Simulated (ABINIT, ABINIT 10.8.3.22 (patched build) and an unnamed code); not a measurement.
# Diamond (Fd-3m, 2 atoms a cell): one GW calculation in two programs

At matched settings, how closely do two programs agree for Diamond (Fd-3m, 2 atoms a cell)?

Program: ABINIT 10.8.3.22 (patched build) and the unnamed code. Level of theory: LDA and many-body steps on it, plane waves. Results are calculated unless marked as measured.

### Step 1. The structure

The structure is cubic, space group Fd-3m (No. 227). Conventional cell: a = 3.567 Å, b = 3.567 Å, c = 3.567 Å, α = 90.00°, β = 90.00°, γ = 90.00°. Nearest to C lie 4 C at 1.54 Å.

The cell and positions come from the Crystallography Open Database and are kept as given unless a step says otherwise.

### Step 2. Empty states on the mesh, 6×6×6 mesh, 82 bands

This step: ABINIT 10.8.3.22 (patched build); DFT, LDA, plane waves, norm-conserving pseudopotentials.

The sums over transitions need many empty states on a uniform mesh; this step solves for them.

File run.abi:

```
acell 3*1.0 Angstrom
rprim 
  -0.000000000000 1.783370000000 1.783370000000
  1.783370000000 -0.000000000000 1.783370000000
  1.783370000000 1.783370000000 0.000000000000
ntypat 1
znucl 6
natom 2
typat 1 1
xred 
  -0.000000000000 0.000000000000 0.000000000000
  0.250000000000 0.250000000000 0.250000000000
pp_dirpath "pseudos"
pseudos "C.upf"
ecut 37
ngkpt 6 6 6
nshiftk 1
shiftk 0 0 0
kptopt 1
chksymbreak 0
iscf -2
irdden 1
istwfk *1
nband 82
nbdbuf 6
tolwfr 1e-09
nstep 60
prtvol 0
indata_prefix "in"
outdata_prefix "out"
tmpdata_prefix "tmp"
```

On the command line:

```console
abinit run.abi > log
```

Numbers of over 12 decimals in the logs are rounded to 6 here.

What it wrote:

```text
.Version 10.8.3.22 of ABINIT. v10.8.2 released Aug 2026.

 Symmetries : space group Fd -3 m (#227); Bravais cF (face-center cubic)
[... echo of the input left out ...]
== DATASET  1 ==================================================================
-   mpi_nproc: 1, omp_nthreads: -1 (-1 if OMP is not activated)

--- !DatasetInfo
iteration_state: {dtset: 1, }
dimensions: {natom: 2, nkpt: 16, mband: 82, nsppol: 1, nspinor: 1, nspden: 1, mpw: 869, }
cutoff_energies: {ecut:  37.0, pawecutdg:  -1.0, }
[...]
6.57540    6.57540    6.57540    6.74057    7.05613    7.05613    7.05613    7.54408
   7.54408    7.57980    7.57980    7.57980    7.59846    7.59846    7.59846    7.69686
   7.69686    7.69687
 prteigrs : prtvol=0 or 1, do not print more k-points.

== END DATASET(S) ==============================================================
================================================================================

 -outvars: echo values of variables after computation  --------
            nband          82
             nkpt          16
          spgroup         227
 [... the other variables as echoed above ...]

 Calculation completed.
```

Wall time 17 s (1 MPI rank of Arm Neoverse V2, shared host); peak memory 0.07 GiB.

Numbers from this step:

| Quantity | Value |
| --- | --- |
| gap | 4.162 eV |
| k of the valence top | 0, 0, 0 |
| k of the conduction bottom | 0.3333, 0.3333, 0 |
| least direct gap | 5.561 eV |
| k points computed | 16 |
| lowest point of the top converged band, above the valence top | 175.9665 eV |

On this mesh the gap is 4.162 eV.

The density comes from a self-consistent run that is not shown.

### Step 3. Screening, 6×6×6 mesh, 33 bands, screening to 141.5 eV

The RPA dielectric matrix is built and inverted for each q.

This step: RPA screening on LDA, plane waves, norm-conserving pseudopotentials.

Edit run.abi of step 2 so:

```diff
@@ -20,10 +20,11 @@
 chksymbreak 0
-iscf -2
-irdden 1
 istwfk *1
-nband 82
-nbdbuf 6
-tolwfr 1e-09
-nstep 60
-prtvol 0
+occopt 1
+irdwfk 1
+optdriver 3
+nband 33
+ecuteps 5.2
+inclvkb 2
+awtr 1
+symchi 1
 indata_prefix "in"
```

On the command line:

```console
abinit run.abi > log
```

What it wrote:

```text
.Version 10.8.3.22 of ABINIT. v10.8.2 released Aug 2026.

 Symmetries : space group Fd -3 m (#227); Bravais cF (face-center cubic)
[... echo of the input left out ...]
== DATASET  1 ==================================================================
-   mpi_nproc: 1, omp_nthreads: -1 (-1 if OMP is not activated)

--- !DatasetInfo
iteration_state: {dtset: 1, }
dimensions: {natom: 2, nkpt: 16, mband: 33, nsppol: 1, nspinor: 1, nspden: 1, mpw: 869, }
cutoff_energies: {ecut:  37.0, pawecutdg:  -1.0, }
electrons: {nelect:   8.00000000E+00, charge:   0.00000000E+00, occopt:   1.00000000E+00, tsmear:   1.00000000E-02, }

 SCREENING: Calculation of the susceptibility and dielectric matrices

 Based on a program developped by R.W. Godby, V. Olevano, G. Onida, and L. Reining.
 Incorporated in ABINIT by V. Olevano, G.-M. Rignanese, and M. Torrent.
.Using double precision arithmetic ; gwpc =  8

[... cell and pseudopotentials left out ...]
--------------------------------------------------------------------------------

 ==== K-mesh for the wavefunctions ====
 Number of points in the irreducible wedge :    16
[... list of points left out ...]
 Together with 48 symmetry operations and time-reversal symmetry
 yields   216 points in the full Brillouin Zone.

 ==== Q-mesh for the screening function ====
 Number of points in the irreducible wedge :    16
[... list of points left out ...]
 Together with 48 symmetry operations and time-reversal symmetry
 yields   216 points in the full Brillouin Zone.

 setmesh: FFT mesh size selected  =    20x   20x   20
          total number of points  =         8000

 vcoul_init : cutoff-mode = AUXILIARY_FUNCTION
 q-points for optical limit:   1
     1)      0.000010    0.000020    0.000030

- screening: taking advantage of time-reversal symmetry
- Maximum band index for partially occupied states nbvw = 4
- Remaining bands to be divided among processors   nbcw = 29
- Number of bands treated by each node ~29

 Number of electrons calculated from density =    8.0000; Expected =    8.0000
 average of density, n =  0.104505
 r_s =    1.3170
 omega_plasma =   31.1835 [eV]

 calculating chi0 at frequencies [eV] :
  1    0.000000E+00    0.000000E+00
  2    0.000000E+00    3.118352E+01

--------------------------------------------------------------------------------
  q-point number  1        q = ( 0.000000, 0.000000, 0.000000) [r.l.u.]
--------------------------------------------------------------------------------
[... chi0 elements left out ...]
 For q-point:  0.000010 0.000020 0.000030
  dielectric constant =   5.8468
  dielectric constant without local fields =   6.2233

  Average fulfillment of the sum rule on Im[epsilon] for q-point    1 :     72.03  [%]
[... wings left out ...]
  q-point number  2        q = ( 0.166667, 0.000000, 0.000000) [r.l.u.]
--------------------------------------------------------------------------------
[... chi0 elements left out ...]
  Average fulfillment of the sum rule on Im[epsilon] for q-point    2 :     92.18  [%]

 [... 14 further q-points ...]
```

The job ended after 12 s (1 MPI rank; peak memory 0.13 GiB).

Numbers from this step:

| Property | Result |
| --- | --- |
| ε∞ with local fields, on this mesh, along the program's q direction | 5.847 |
| the same without local fields | 6.223 |
| plasma frequency | 31.18 eV |
| plane waves in the screening matrix | 51 |

Local fields lower ε∞ by 6 %. On a Γ-centred mesh this coarse the value itself is usually too large, while a short band sum pulls it down.

### Step 4. ABINIT, norm-conserving, Godby-Needs plasmon pole

The self-energy is evaluated for the states that the input lists, and the levels follow from it, in one-shot runs by the linearised quasiparticle equation.

This step: G0W0 on LDA, plane waves, norm-conserving pseudopotentials.

Edit run.abi of step 3 so:

```diff
@@ -23,8 +23,17 @@
 irdwfk 1
-optdriver 3
+optdriver 4
 nband 33
+gwcalctyp 0
+ecutsigx 37
+symsigma 1
+nkptgw 2
+kptgw 
+  0.0000000000 0.0000000000 0.0000000000
+  0.3333333333 0.3333333333 0.0000000000
+bdgw 
+  2 7
+  3 6
 ecuteps 5.2
-inclvkb 2
-awtr 1
-symchi 1
+irdscr 1
+ppmodel 1
 indata_prefix "in"
```

On the command line:

```console
abinit run.abi > log
```

What it wrote:

```text
.Version 10.8.3.22 of ABINIT. v10.8.2 released Aug 2026.

 Symmetries : space group Fd -3 m (#227); Bravais cF (face-center cubic)
[... echo of the input left out ...]
== DATASET  1 ==================================================================
-   mpi_nproc: 1, omp_nthreads: -1 (-1 if OMP is not activated)

--- !DatasetInfo
iteration_state: {dtset: 1, }
dimensions: {natom: 2, nkpt: 16, mband: 33, nsppol: 1, nspinor: 1, nspden: 1, mpw: 869, }
cutoff_energies: {ecut:  37.0, pawecutdg:  -1.0, }
electrons: {nelect:   8.00000000E+00, charge:   0.00000000E+00, occopt:   1.00000000E+00, tsmear:   1.00000000E-02, }

 SIGMA: Calculation of the GW corrections

 Based on a program developped by R.W. Godby, V. Olevano, G. Onida, and L. Reining.
 Incorporated in ABINIT by V. Olevano, G.-M. Rignanese, and M. Torrent.
.Using double precision arithmetic ; gwpc =  8

[... cell and pseudopotentials left out ...]
--------------------------------------------------------------------------------

 ==== K-mesh for the wavefunctions ====
 Number of points in the irreducible wedge :    16
[... list of points left out ...]
 Together with 48 symmetry operations and time-reversal symmetry
 yields   216 points in the full Brillouin Zone.

 ==== Q-mesh for screening function ====
 Number of points in the irreducible wedge :    16
[... list of points left out ...]
 Together with 48 symmetry operations and time-reversal symmetry
 yields   216 points in the full Brillouin Zone.

 vcoul_init : cutoff-mode = AUXILIARY_FUNCTION
 q-points for optical limit:   1
     1)      0.000010    0.000020    0.000030
 setmesh: FFT mesh size selected  =    32x   32x   32
          total number of points  =        32768

 Number of electrons calculated from density =    8.0000; Expected =    8.0000
 average of density, n =  0.104505
 r_s =    1.3170
 omega_plasma =   31.1835 [eV]

 === KS Band Gaps ===
  >>>> For spin  1
   Minimum direct gap =   5.5609 [eV], located at k-point      :   0.0000  0.0000  0.0000
   Fundamental gap    =   4.1619 [eV], Top of valence bands at :   0.0000  0.0000  0.0000
                                       Bottom of conduction at :   0.3333  0.3333  0.0000
 SIGMA fundamental parameters:
 PLASMON POLE MODEL  1
 number of plane-waves for SigmaX                  869
 number of plane-waves for SigmaC and W             51
 number of plane-waves for wavefunctions           869
 number of bands                                    33
 number of independent spin polarizations            1
 number of spinorial components                      1
 number of k-points in IBZ                          16
 number of q-points in IBZ                          16
 number of symmetry operations                      48
 number of k-points in BZ                          216
 number of q-points in BZ                          216
 number of frequencies for dSigma/dE                 9
 frequency step for dSigma/dE [eV]                0.25
 number of omega for Sigma on real axis              0
 max omega for Sigma on real axis  [eV]           0.00
 zcut for avoiding poles [eV]                     0.10

 EPSILON^-1 parameters (SCR file):
 dimension of the eps^-1 matrix on file             51
 dimension of the eps^-1 matrix used                51
 number of plane-waves for wavefunctions           869
 number of bands                                    33
 number of q-points in IBZ                          16
 number of frequencies                               2
 number of real frequencies                          1
 number of imag frequencies                          1

 matrix elements of self-energy operator (all in [eV])

 Perturbative Calculation

--- !SelfEnergy_ee
iteration_state: {dtset: 1, }
kpoint     : [   0.000,    0.000,    0.000, ]
spin       : 1
KS_gap     :    5.561
QP_gap     :    7.289
Delta_QP_KS:    1.728
data: !SigmaeeData |
     Band     E0 <VxcDFT>   SigX SigC(E0)      Z dSigC/dE  Sig(E)    E-E0       E
        2  10.035 -16.825 -19.311   1.997   0.832  -0.202 -17.231  -0.407   9.628
        3  10.035 -16.825 -19.311   1.997   0.832  -0.202 -17.231  -0.407   9.628
        4  10.035 -16.825 -19.311   1.997   0.832  -0.202 -17.231  -0.407   9.628
        5  15.596 -15.621  -9.487  -4.549   0.833  -0.200 -14.300   1.321  16.917
        6  15.596 -15.621  -9.487  -4.549   0.833  -0.200 -14.300   1.321  16.917
        7  15.596 -15.621  -9.487  -4.549   0.833  -0.200 -14.300   1.321  16.917

--- !SelfEnergy_ee
iteration_state: {dtset: 1, }
kpoint     : [   0.333,    0.333,    0.000, ]
spin       : 1
KS_gap     :    9.488
QP_gap     :   11.203
Delta_QP_KS:    1.715
data: !SigmaeeData |
     Band     E0 <VxcDFT>   SigX SigC(E0)      Z dSigC/dE  Sig(E)    E-E0       E
        3   4.709 -15.944 -20.324   3.444   0.818  -0.223 -16.709  -0.765   3.944
        4   4.709 -15.944 -20.324   3.444   0.818  -0.223 -16.709  -0.765   3.944
        5  14.197 -14.412  -8.811  -4.472   0.841  -0.188 -13.462   0.950  15.147
        6  17.756 -13.422  -7.015  -5.201   0.842  -0.188 -12.407   1.015  18.771

== END DATASET(S) ==============================================================
================================================================================

 -outvars: echo values of variables after computation  --------
           etotal      0.0000000000E+00
            nband          33
             nkpt          16
          spgroup         227
 [... the other variables as echoed above ...]

 Calculation completed.
```

Elapsed: 2.7 s, on 1 MPI rank; peak memory 0.14 GiB.

Numbers from this step:

| Quantity | Value |
| --- | --- |
| G0W0 gap on the points computed | 5.519 eV |
| starting gap on the mesh | 4.162 eV |
| k of the valence top | 0, 0, 0 |
| k of the conduction bottom | 0.3333, 0.3333, 0 |
| Z at the valence top | 0.832 |
| Z at the conduction bottom | 0.841 |
| least direct G0W0 gap on the computed points | 7.289 eV |

The gap on the mesh goes from 4.16 eV to 5.52 eV, a correction of +1.36 eV.

### Step 5. Screening, 6×6×6 mesh, 33 bands, screening to 141.5 eV

This step: RPA screening on LDA, plane waves, norm-conserving pseudopotentials.

Edit run.abi of step 4 so:

```diff
@@ -23,17 +23,14 @@
 irdwfk 1
-optdriver 4
+optdriver 3
 nband 33
-gwcalctyp 0
-ecutsigx 37
-symsigma 1
-nkptgw 2
-kptgw 
-  0.0000000000 0.0000000000 0.0000000000
-  0.3333333333 0.3333333333 0.0000000000
-bdgw 
-  2 7
-  3 6
 ecuteps 5.2
-irdscr 1
-ppmodel 1
+inclvkb 2
+awtr 1
+symchi 1
+gwcalctyp 2
+nfreqre 16
+freqremax 40 eV
+nfreqim 8
+spmeth 1
+nomegasf 120
 indata_prefix "in"
```

On the command line:

```console
abinit run.abi > log
```

What it wrote:

```text
.Version 10.8.3.22 of ABINIT. v10.8.2 released Aug 2026.

 Symmetries : space group Fd -3 m (#227); Bravais cF (face-center cubic)
[... echo of the input left out ...]
== DATASET  1 ==================================================================
-   mpi_nproc: 1, omp_nthreads: -1 (-1 if OMP is not activated)

--- !DatasetInfo
iteration_state: {dtset: 1, }
dimensions: {natom: 2, nkpt: 16, mband: 33, nsppol: 1, nspinor: 1, nspden: 1, mpw: 869, }
cutoff_energies: {ecut:  37.0, pawecutdg:  -1.0, }
electrons: {nelect:   8.00000000E+00, charge:   0.00000000E+00, occopt:   1.00000000E+00, tsmear:   1.00000000E-02, }

 SCREENING: Calculation of the susceptibility and dielectric matrices

 Based on a program developped by R.W. Godby, V. Olevano, G. Onida, and L. Reining.
 Incorporated in ABINIT by V. Olevano, G.-M. Rignanese, and M. Torrent.
.Using double precision arithmetic ; gwpc =  8

[... cell and pseudopotentials left out ...]
--------------------------------------------------------------------------------

 ==== K-mesh for the wavefunctions ====
 Number of points in the irreducible wedge :    16
[... list of points left out ...]
 Together with 48 symmetry operations and time-reversal symmetry
 yields   216 points in the full Brillouin Zone.

 ==== Q-mesh for the screening function ====
 Number of points in the irreducible wedge :    16
[... list of points left out ...]
 Together with 48 symmetry operations and time-reversal symmetry
 yields   216 points in the full Brillouin Zone.

 setmesh: FFT mesh size selected  =    20x   20x   20
          total number of points  =         8000

 vcoul_init : cutoff-mode = AUXILIARY_FUNCTION
 q-points for optical limit:   1
     1)      0.000010    0.000020    0.000030

- screening: taking advantage of time-reversal symmetry
- Maximum band index for partially occupied states nbvw = 4
- Remaining bands to be divided among processors   nbcw = 29
- Number of bands treated by each node ~29

 Number of electrons calculated from density =    8.0000; Expected =    8.0000
 average of density, n =  0.104505
 r_s =    1.3170
 omega_plasma =   31.1835 [eV]

 calculating chi0 at frequencies [eV] :
  1    0.000000E+00    0.000000E+00
  2    2.666667E+00    0.000000E+00
  3    5.333333E+00    0.000000E+00
[...]
23    0.000000E+00    7.941899E+01
 24    0.000000E+00    1.118228E+02

--------------------------------------------------------------------------------
  q-point number  1        q = ( 0.000000, 0.000000, 0.000000) [r.l.u.]
--------------------------------------------------------------------------------
[... chi0 elements left out ...]
  [... further frequencies ...]

 No. of calculated frequencies >  15, stop printing
 For q-point:  0.000010 0.000020 0.000030
  dielectric constant =   5.8609
  dielectric constant without local fields =   6.2391

  Average fulfillment of the sum rule on Im[epsilon] for q-point    1 :     72.03  [%]
[... wings left out ...]
  q-point number  2        q = ( 0.166667, 0.000000, 0.000000) [r.l.u.]
--------------------------------------------------------------------------------
[... chi0 elements left out ...]
  [... further frequencies ...]

 No. of calculated frequencies >  15, stop printing
  Average fulfillment of the sum rule on Im[epsilon] for q-point    2 :     92.18  [%]

 [... 14 further q-points ...]
```

It took 14 s on 1 MPI rank; peak memory 0.14 GiB.

Numbers from this step:

* ε∞ with local fields, on this mesh, along the program's q direction: 5.861
* the same without local fields: 6.239
* plasma frequency: 31.18 eV
* plane waves in the screening matrix: 51

(Continued in part 2 of 2.)

[Paths, hosts, dates, memory and timing lines, banners, echoed tables and standing remarks are left out of the program output.]

[Logs are printed without paths, hosts, clocks, repeated set-up lines and the standing remarks that a program may print on its own settings, such as how far it seeks lower states.]

[Runs of the session that timed out or met a known fault of the program may be left out.]

[Hosts, paths, dates, database ids (printed as entryN), source tags and the programs' standing remarks are cut or masked in the printed files.]

[G0W0 gaps are taken among the corrected bands and points alone; a level outside them can change the order at an edge.]

[Where the unnamed code stands beside ABINIT at settings called matched, ABINIT's density can come from a denser mesh and the files from another edition; pairs whose starting gaps differed by over 0.03 eV were left out, so agreement reads better than it is.]
